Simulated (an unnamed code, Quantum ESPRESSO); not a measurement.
# ScS (Fm-3m): electron–phonon coupling with Quantum ESPRESSO

Wanted: phonons, linewidths and couplings of ScS (Fm-3m) from a second program.

Main program and level: the unnamed code and Quantum ESPRESSO 7.5; DFT PBEsol, scalar-relativistic, plane waves, PAW, in the first sound run; inputs show where later runs differ.

### 1. Set-up

Symmetry: Fm-3m, No. 225, cubic system. Conventional cell: a = 5.166 Å, b = 5.166 Å, c = 5.166 Å, α = 90.00°, β = 90.00°, γ = 90.00°. Nearest to Sc lie 6 S at 2.58 Å. Nearest to S lie 6 Sc at 2.58 Å. Farther neighbours and most contacts between anions are not listed.

### 2. Relaxation

Lattice constant and positions set the bands and the force constants, so the cell is relaxed first.

Input file input.yaml:

```yaml
crystal:
  lattice:
    - [0.0, 2.583, 2.583]
    - [2.583, 0.0, 2.583]
    - [2.583, 2.583, 0.0]
  atoms:
    - { symbol: Sc, position: [0.5, 0.5, 0.5] }
    - { symbol: S, position: [0.0, 0.0, 0.0] }
kpoints:
  mp_grid: { grid: [10, 10, 10] }
hamiltonian:
  xc: pbesol
scf:
  occupations: { method: gaussian, width: 0.1 }
output:
  forces: true
  stress: true
  eigenvalues: true
relax:
  adjacent_minimum: "off"
  f_tol: 0.005
  max_steps: 80
  cell: { stress_tol: 0.05 }
```

Launch:

```sh
$ dft run input.yaml --threads 4 --pin off --max-ram 8192MiB --backend cpu --events-out ev --progress --plain --runs-dir out
```

Numbers of over 12 decimals in the logs are rounded to 6 here.

Output:

```text
[the first part of the log is left out]
  E_xc         = -202.639694
  E_vxc        = -220.192296  (∫ρ·V_xc dr)
  E_paw        = -1516.501601  (= ΣΔE_a)
  E_vpaw       = -121.349553  (= ΣTr[D̂ρ^β])
  E_aug_tail   = 0.000013  (compensation charges beyond the density's cutoff)
  E_ewald      = -1208.281542
  E_core_change = 0.190974  (= ΣΔE_core)
  E_smearing   = -0.004228  (= −TS)
  E_closure    = -0.000000  (closes the sum)
  Σ components = -3000.281319   (vs F -3000.281319, Δ=0.00e0)
--- Forces (eV/Å), atoms counted from 1 ---
  atom   1  Sc    -0.00000000     0.00000000     0.00000000
  atom   2  S      0.00000000    -0.00000000     0.00000000
  max |Σ_I F_I| component: 1.82e-28 eV/Å
--- Stress (GPa, compression-positive) ---
       -0.001881      -0.000000      -0.000000
       -0.000000      -0.001881      -0.000000
       -0.000000      -0.000000      -0.001881
  P = ⅓ Tr σ = -0.0019 GPa (-0.019 kbar)
--- Band table (eV; the first three rows and the last of 47) ---
  k-point 0: bands = ["-37.4895", "-16.1956", "-16.1956", "-16.1956", "-3.0921", "9.5842", "9.5842", "9.5842", "12.1765", "12.1765", "12.1765", "12.7033", "12.7033", "15.2111", "21.0921", "22.9352", "22.9352"]
  k-point 1: bands = ["-37.4877", "-16.2168", "-16.1975", "-16.1975", "-2.9750", "8.8784", "9.2250", "9.2250", "12.3605", "12.3605", "12.3856", "13.1854", "13.1854", "15.7579", "20.9818", "22.7297", "22.7297"]
  k-point 2: bands = ["-37.4829", "-16.2716", "-16.2023", "-16.2023", "-2.6500", "7.5339", "8.5660", "8.5660", "12.6874", "12.7925", "12.7925", "14.2888", "14.2888", "16.8284", "20.4492", "21.9231", "21.9231"]
  k-point 46: bands = ["-37.4642", "-16.3299", "-16.2982", "-16.2712", "-1.7175", "6.4797", "7.0084", "7.1738", "12.5841", "13.9792", "14.4205", "14.9204", "15.0224", "18.7712", "20.2937", "20.3282", "21.7541"]
--- Relaxed structure (3 steps of the walk, 3 accepted, 1 SCFs on fresh bases) ---
  F+E_penalty+E_count = -3000.28131918 eV   max|allowed force component| = 9.414e-29 eV/Å   (the final SCF, on the basis selected at the relaxed cell)
  cell:  # Å, volume = 34.0755 Å³
    - [0, 2.573182, 2.573182]
    - [2.573182, 0, 2.573182]
    - [2.573182, 2.573182, 0]
  atoms:
    - { symbol: Sc, position: [0.500000, 0.500000, 0.500000] }
    - { symbol: S, position: [0, 0, 0] }
```

Elapsed: 3.3 s, on 4 threads of Arm Neoverse N1, shared host; peak memory 0.33 GiB; 11 s of CPU time.

This run has no spin polarisation although its electron count is odd.

Step by step:

```tsv
step	energy less that of the first step (eV)	largest force component (eV/Å)	pressure (GPa)	volume (Å³)
1	0.0000	0.0000	-1.23	34.47
2	-0.0015	0.0000	0.12	34.04
3	-0.0016	0.0000	0.00	34.08
4	-0.0015	0.0000	0.00	34.08
```

The log counts 1 steps on a newly chosen plane-wave basis, not all of them marked here; energy and pressure can jump at such steps.

```tsv
conventional cell, symmetrised	before	after	change
a (Å)	5.166	5.146	-0.4 %
b (Å)	5.166	5.146	-0.4 %
c (Å)	5.166	5.146	-0.4 %
volume (Å³/atom)	17.23	17.04	-1.1 %
```

The relaxed structure:

```xyz
2
Lattice="0.0000 2.5732 2.5732 2.5732 0.0000 2.5732 2.5732 2.5732 0.0000" Properties=species:S:1:pos:R:3 pbc="T T T"
Sc    2.5732    2.5732    2.5732
S     0.0000    0.0000    0.0000
```

This step gave:

```
pressure          : -0.001881 GPa
volume per atom   : 17.04 Å³
metallic on mesh  : yes
gap on the k-mesh : 0 eV
```

The largest force is now zero by symmetry and the largest stress component 0.0019 GPa.

### 3. Ground state with pw.x

ph.x needs a tightly converged ground state on the same k mesh; the cell is that of the step before.

This step: DFT PBEsol, scalar-relativistic, plane waves, GBRV ultrasoft pseudopotentials (Quantum ESPRESSO 7.5).

Input file pw.in:

```
&CONTROL
  calculation = 'scf'
  prefix      = 'x'
  outdir      = './tmp'
  pseudo_dir  = './pseudo'
  tprnfor     = .true.
  tstress     = .true.
/
&SYSTEM
  ibrav       = 0
  nat         = 2
  ntyp        = 2
  ecutwfc     = 45.0
  ecutrho     = 360.0
  occupations = 'smearing'
  smearing    = 'fd'
  degauss     = 0.00734986
  nbnd        = 18
/
&ELECTRONS
  conv_thr    = 1.0d-11
  mixing_beta = 0.5
/
ATOMIC_SPECIES
 Sc     44.9559  Sc.upf
 S      32.0600  S.upf
CELL_PARAMETERS angstrom
     0.000000000    2.573182206    2.573182206
     2.573182206    0.000000000    2.573182206
     2.573182206    2.573182206    0.000000000
ATOMIC_POSITIONS crystal
 Sc     0.500000000   0.500000000   0.500000000
 S      0.000000000   0.000000000   0.000000000
K_POINTS automatic
 10 10 10 0 0 0
```

Launch:

```sh
$ OMP_NUM_THREADS=1 mpirun -n 4 pw.x -nk 4 -in pw.in > pw.x.log
```

Output:

```text
Program PWSCF v.7.5

     This program is part of the open-source Quantum ESPRESSO suite
     for quantum simulation of materials; please cite
         "P. Giannozzi et al., J. Phys.:Condens. Matter 21 395502 (2009);
         "P. Giannozzi et al., J. Phys.:Condens. Matter 29 465901 (2017);
         "P. Giannozzi et al., J. Chem. Phys. 152 154105 (2020);
     in publications or presentations arising from this work. More details at

     Message from routine setup:
     using ibrav=0 with symmetry is DISCOURAGED, use correct ibrav instead

     G-vector sticks info
     --------------------
     sticks:   dense  smooth     PW     G-vecs:    dense   smooth      PW
     Sum        1159     583    187                26469     9377    1687

     Using Slab Decomposition

     bravais-lattice index     =            0
     lattice parameter (alat)  =       6.8768  a.u.
     unit-cell volume          =     229.9525 (a.u.)^3
     number of atoms/cell      =            2
     number of atomic types    =            2
     number of electrons       =        17.00
     number of Kohn-Sham states=           18
     kinetic-energy cutoff     =      45.0000  Ry
     charge density cutoff     =     360.0000  Ry
     scf convergence threshold =      1.0E-11
     mixing beta               =       0.5000
     number of iterations used =            8  plain     mixing
     Exchange-correlation= SLA  PW   PSX  PSC
                           (   1   4  10   8   0   0   0)

     celldm(1)=   6.876768  celldm(2)=   0.000000  celldm(3)=   0.000000
     celldm(4)=   0.000000  celldm(5)=   0.000000  celldm(6)=   0.000000

     crystal axes: (cart. coord. in units of alat)
               a(1) = (   0.000000   0.707107   0.707107 )
               a(2) = (   0.707107   0.000000   0.707107 )
               a(3) = (   0.707107   0.707107   0.000000 )

     reciprocal axes: (cart. coord. in units 2 pi/alat)
               b(1) = ( -0.707107  0.707107  0.707107 )
               b(2) = (  0.707107 -0.707107  0.707107 )
               b(3) = (  0.707107  0.707107 -0.707107 )

     PseudoPot. # 1 for Sc read from file:
     ./pseudo/Sc.upf
     Pseudo is Ultrasoft + core correction, Zval = 11.0
     Using radial grid of  849 points,  6 beta functions with:
                l(1) =   0
                l(2) =   0
                l(3) =   1
                l(4) =   1
                l(5) =   2
                l(6) =   2
     Q(r) pseudized with  6 coefficients,  rinner =    1.200   1.200   1.200
                                                       1.200   1.200

     PseudoPot. # 2 for S  read from file:
     ./pseudo/S.upf
     Pseudo is Ultrasoft + core correction, Zval =  6.0
     Using radial grid of  907 points,  6 beta functions with:
                l(1) =   0
                l(2) =   0
                l(3) =   1
                l(4) =   1
                l(5) =   2
                l(6) =   2
     Q(r) pseudized with  8 coefficients,  rinner =    1.300   1.300   1.300
                                                       1.300   1.300

     atomic species   valence    mass     pseudopotential
     Sc               11.00    44.95590     Sc( 1.00)
     S                 6.00    32.06000     S ( 1.00)

     48 Sym. Ops., with inversion, found

   Cartesian axes

     site n.     atom                  positions (alat units)
         1        Sc     tau(   1) = (   0.7071068   0.7071068   0.7071068  )
         2        S      tau(   2) = (   0.0000000   0.0000000   0.0000000  )

     number of k points=    47  Fermi-Dirac smearing, width (Ry)=  0.0073
                       cart. coord. in units 2pi/alat
        k(    1) = (   0.0000000   0.0000000   0.0000000), wk =   0.0020000
        k(    2) = (   0.0707107   0.0707107  -0.0707107), wk =   0.0160000
        k(    3) = (   0.1414214   0.1414214  -0.1414214), wk =   0.0160000
        k(    4) = (   0.2121320   0.2121320  -0.2121320), wk =   0.0160000
        k(    5) = (   0.2828427   0.2828427  -0.2828427), wk =   0.0160000
        k(    6) = (  -0.3535534  -0.3535534   0.3535534), wk =   0.0080000
        k(    7) = (   0.1414214  -0.0000000   0.0000000), wk =   0.0120000
        k(    8) = (   0.2121320   0.0707107  -0.0707107), wk =   0.0480000
        k(    9) = (   0.2828427   0.1414214  -0.1414214), wk =   0.0480000
        k(   10) = (   0.3535534   0.2121320  -0.2121320), wk =   0.0480000
        k(   11) = (  -0.2828427  -0.4242641   0.4242641), wk =   0.0480000
        k(   12) = (  -0.2121320  -0.3535534   0.3535534), wk =   0.0480000
        k(   13) = (  -0.1414214  -0.2828427   0.2828427), wk =   0.0480000
        k(   14) = (  -0.0707107  -0.2121320   0.2121320), wk =   0.0480000
        k(   15) = (   0.0000000  -0.1414214   0.1414214), wk =   0.0240000
        k(   16) = (   0.2828427  -0.0000000   0.0000000), wk =   0.0120000
[...]
k(   40) = (   0.0000000  -0.2828427   0.4242641), wk =   0.0480000
        k(   41) = (  -0.1414214  -0.5656854   0.7071068), wk =   0.0480000
        k(   42) = (  -0.0707107  -0.4949747   0.6363961), wk =   0.0960000
        k(   43) = (   0.0000000  -0.4242641   0.5656854), wk =   0.0480000
        k(   44) = (  -0.7071068   0.1414214   0.0000000), wk =   0.0240000
        k(   45) = (  -0.1414214  -0.4242641   0.7071068), wk =   0.0480000
        k(   46) = (  -0.0707107  -0.3535534   0.6363961), wk =   0.0480000
        k(   47) = (  -0.7071068   0.2828427   0.0000000), wk =   0.0240000

     Dense  grid:    26469 G-vectors     FFT dimensions: (  45,  45,  45)

     Smooth grid:     9377 G-vectors     FFT dimensions: (  30,  30,  30)

     Check: negative core charge=   -0.000001

     Initial potential from superposition of free atoms

     starting charge      16.9977, renormalised to      17.0000
     Starting wfcs are   17 randomized atomic wfcs +    1 random wfcs

     Self-consistent Calculation

     iteration #  1     ecut=    45.00 Ry     beta= 0.50
     Davidson diagonalization with overlap
     ethr =  1.00E-02,  avg # of iterations =  4.9

     Threshold (ethr) on eigenvalues was too large:
     Diagonalizing with lowered threshold

     Davidson diagonalization with overlap
     ethr =  2.38E-04,  avg # of iterations =  2.7

     total energy              =    -118.53801657 Ry
     estimated scf accuracy    <       0.04009095 Ry

     iteration #  2     ecut=    45.00 Ry     beta= 0.50
     Davidson diagonalization with overlap
     ethr =  2.36E-04,  avg # of iterations =  2.0

     total energy              =    -118.54842676 Ry
[...]
estimated scf accuracy    <          6.6E-09 Ry

     iteration #  8     ecut=    45.00 Ry     beta= 0.50
     Davidson diagonalization with overlap
     ethr =  3.89E-11,  avg # of iterations =  2.4

     total energy              =    -118.55024053 Ry
     estimated scf accuracy    <          1.1E-10 Ry

     iteration #  9     ecut=    45.00 Ry     beta= 0.50
     Davidson diagonalization with overlap
     ethr =  6.35E-13,  avg # of iterations =  4.4

     End of self-consistent calculation

          k = 0.0000 0.0000 0.0000 (  1211 PWs)   bands (ev):

   -37.5116 -16.2155 -16.2155 -16.2155  -3.1051   9.5695   9.5695   9.5695
    12.1662  12.1662  12.1662  12.6922  12.6922  15.1961  21.0835  22.9226
    22.9226  22.9226

          k = 0.0707 0.0707-0.0707 (  1203 PWs)   bands (ev):

   -37.5097 -16.2367 -16.2174 -16.2174  -2.9880   8.8644   9.2110   9.2110
    12.3500  12.3500  12.3747  13.1738  13.1738  15.7429  20.9714  22.7177
    22.7177  23.0800

          k = 0.1414 0.1414-0.1414 (  1173 PWs)   bands (ev):

   -37.5049 -16.2913 -16.2221 -16.2221  -2.6629   7.5206   8.5531   8.5531
    12.6760  12.7819  12.7819  14.2764  14.2764  16.8137  20.4371  21.9123
    21.9123  24.0837

          k = 0.2121 0.2121-0.2121 (  1164 PWs)   bands (ev):

   -37.4990 -16.3576 -16.2280 -16.2280  -2.2130   6.2165   7.9766   7.9766
    13.0907  13.3968  13.3968  15.5321  15.5321  16.9240  20.5857  20.5857
    20.7738  24.1258

          k = 0.2828 0.2828-0.2828 (  1173 PWs)   bands (ev):

   -37.4942 -16.4104 -16.2328 -16.2328  -1.7916   5.2604   7.6040   7.6040
    13.7545  14.0351  14.0351  15.8841  16.6601  16.6601  19.2628  19.2628
    22.2667  23.9701

          k =-0.3536-0.3536 0.3536 (  1170 PWs)   bands (ev):

   -37.4924 -16.4303 -16.2346 -16.2346  -1.6109   4.8997   7.4763   7.4763
    14.3398  14.3398  14.6106  14.8157  17.2873  17.2873  18.5240  18.5240
    23.2245  23.9173

          k = 0.1414-0.0000 0.0000 (  1195 PWs)   bands (ev):

   -37.5091 -16.2355 -16.2219 -16.2219  -2.9532   8.5132   9.2717   9.2717
    11.9191  12.7134  12.7134  12.7703  13.4662  16.0349  21.0707  22.4364
    22.4364  23.6274

          k = 0.2121 0.0707-0.0707 (  1177 PWs)   bands (ev):

   -37.5053 -16.2755 -16.2289 -16.2251  -2.7096   7.5909   8.7011   8.8320
    11.9576  12.9452  13.1583  13.5589  14.2515  17.0997  20.7033  21.8716
    21.9498  23.0652

          k = 0.2828 0.1414-0.1414 (  1175 PWs)   bands (ev):

[...]
20.9940  23.2660

          k = 0.3536 0.2121-0.2121 (  1172 PWs)   bands (ev):

[...]
21.3754  23.8994

          k =-0.2828-0.4243 0.4243 (  1170 PWs)   bands (ev):

[...]
22.0503  24.1595

          k =-0.2121-0.3536 0.3536 (  1175 PWs)   bands (ev):

[...]
22.0837  23.5809

          k =-0.1414-0.2828 0.2828 (  1176 PWs)   bands (ev):

[...]
21.2263  23.2482

          k =-0.0707-0.2121 0.2121 (  1183 PWs)   bands (ev):

[...]
21.7503  23.1182

          k = 0.0000-0.1414 0.1414 (  1175 PWs)   bands (ev):

[...]
k = 0.2828-0.0000 0.0000 (  1170 PWs)   bands (ev):

[...]
k = 0.3536 0.0707-0.0707 (  1167 PWs)   bands (ev):

[...]
k = 0.4243 0.1414-0.1414 (  1180 PWs)   bands (ev):

[...]
k =-0.2121-0.4950 0.4950 (  1164 PWs)   bands (ev):

[...]
k =-0.1414-0.4243 0.4243 (  1163 PWs)   bands (ev):

[...]
k =-0.0707-0.3536 0.3536 (  1171 PWs)   bands (ev):

[...]
k = 0.0000-0.2828 0.2828 (  1169 PWs)   bands (ev):

[...]
k = 0.4243 0.0000-0.0000 (  1182 PWs)   bands (ev):

[...]
k = 0.4950 0.0707-0.0707 (  1179 PWs)   bands (ev):

[...]
k =-0.1414-0.5657 0.5657 (  1176 PWs)   bands (ev):

[...]
k =-0.0707-0.4950 0.4950 (  1168 PWs)   bands (ev):

[...]
k =-0.0000-0.4243 0.4243 (  1169 PWs)   bands (ev):

[...]
k = 0.5657-0.0000 0.0000 (  1178 PWs)   bands (ev):

[...]
k =-0.0707-0.6364 0.6364 (  1172 PWs)   bands (ev):

[...]
k = 0.0000-0.5657 0.5657 (  1156 PWs)   bands (ev):

[...]
k =-0.7071 0.0000 0.0000 (  1162 PWs)   bands (ev):

[...]
k = 0.2828 0.1414 0.0000 (  1176 PWs)   bands (ev):

[...]
k = 0.3536 0.2121-0.0707 (  1176 PWs)   bands (ev):

[...]
k =-0.2828-0.4243 0.5657 (  1169 PWs)   bands (ev):

[...]
k =-0.2121-0.3536 0.4950 (  1174 PWs)   bands (ev):

[...]
k = 0.4243 0.1414-0.0000 (  1174 PWs)   bands (ev):

[...]
k =-0.2121-0.4950 0.6364 (  1176 PWs)   bands (ev):

[...]
k =-0.1414-0.4243 0.5657 (  1171 PWs)   bands (ev):

[...]
k =-0.0707-0.3536 0.4950 (  1171 PWs)   bands (ev):

[...]
k = 0.0000-0.2828 0.4243 (  1174 PWs)   bands (ev):

[...]
22.2441  22.7069

          k =-0.1414-0.5657 0.7071 (  1171 PWs)   bands (ev):

[...]
23.3579  23.7747

          k =-0.0707-0.4950 0.6364 (  1172 PWs)   bands (ev):

[...]
23.0337  24.2418

          k = 0.0000-0.4243 0.5657 (  1171 PWs)   bands (ev):

[...]
22.0189  23.5952

          k =-0.7071 0.1414 0.0000 (  1164 PWs)   bands (ev):

   -37.4864 -16.3749 -16.2923 -16.2857  -1.8492   6.1733   7.7424   7.8109
    11.0568  13.9727  14.7232  14.9043  15.2228  16.6674  20.8747  21.2098
    24.3984  25.5160

          k =-0.1414-0.4243 0.7071 (  1175 PWs)   bands (ev):

   -37.4878 -16.3610 -16.3103 -16.2712  -1.7404   6.0949   7.0789   7.4133
    12.6569  14.0446  14.4042  14.8467  15.6067  18.6117  19.4009  20.1069
    22.4663  23.5382

          k =-0.0707-0.3536 0.6364 (  1166 PWs)   bands (ev):

   -37.4869 -16.3507 -16.3243 -16.2785  -1.6989   6.3156   6.7658   7.3163
    13.3477  13.3501  14.7178  14.9196  15.0764  19.2623  19.6404  20.3297
    21.3020  24.0174

          k =-0.7071 0.2828 0.0000 (  1172 PWs)   bands (ev):

   -37.4863 -16.3494 -16.3179 -16.2910  -1.7295   6.4691   6.9973   7.1613
    12.5726  13.9674  14.4087  14.9083  15.0092  18.7577  20.2819  20.3154
    21.7422  24.9731

     the Fermi energy is    12.5364 ev

!    total energy              =    -118.55024053 Ry
     estimated scf accuracy    <          7.5E-12 Ry
     smearing contrib. (-TS)   =      -0.00252277 Ry
     internal energy E=F+TS    =    -118.54771776 Ry

     The total energy is F=E-TS. E is the sum of the following terms:
     one-electron contribution =     -29.45438299 Ry
     hartree contribution      =      21.52172627 Ry
     xc contribution           =     -21.80800570 Ry
     ewald contribution        =     -88.80705534 Ry

     convergence has been achieved in   9 iterations

     Forces acting on atoms (cartesian axes, Ry/au):

     atom    1 type  1   force =    -0.00000000    0.00000000   -0.00000000
     atom    2 type  2   force =     0.00000000    0.00000000   -0.00000000

     Total force =     0.000000     Total SCF correction =     0.000000

     Computing stress (Cartesian axis) and pressure

          total   stress  (Ry/bohr**3)                   (kbar)     P=        0.20
   0.00000135  -0.00000000  -0.00000000            0.20       -0.00       -0.00
  -0.00000000   0.00000135  -0.00000000           -0.00        0.20       -0.00
  -0.00000000  -0.00000000   0.00000135           -0.00       -0.00        0.20

     Writing all to output data dir ./tmp/x.save/ :
     XML data file, charge density, pseudopotentials, collected wavefunctions

   JOB DONE.
```

Numbers from this step:

```
pressure : 0.02 GPa
```

With these potentials, mesh and smearing the cell is at 0.02 GPa.

(Part 1 of 5 ends here.)

[Logs are printed without paths, hosts, clocks, repeated set-up lines and the standing remarks that a program may print on its own settings, such as how far it seeks lower states.]

[Hosts, paths, dates, database ids (printed as entryN), source tags and the programs' standing remarks are cut or masked in the printed files.]
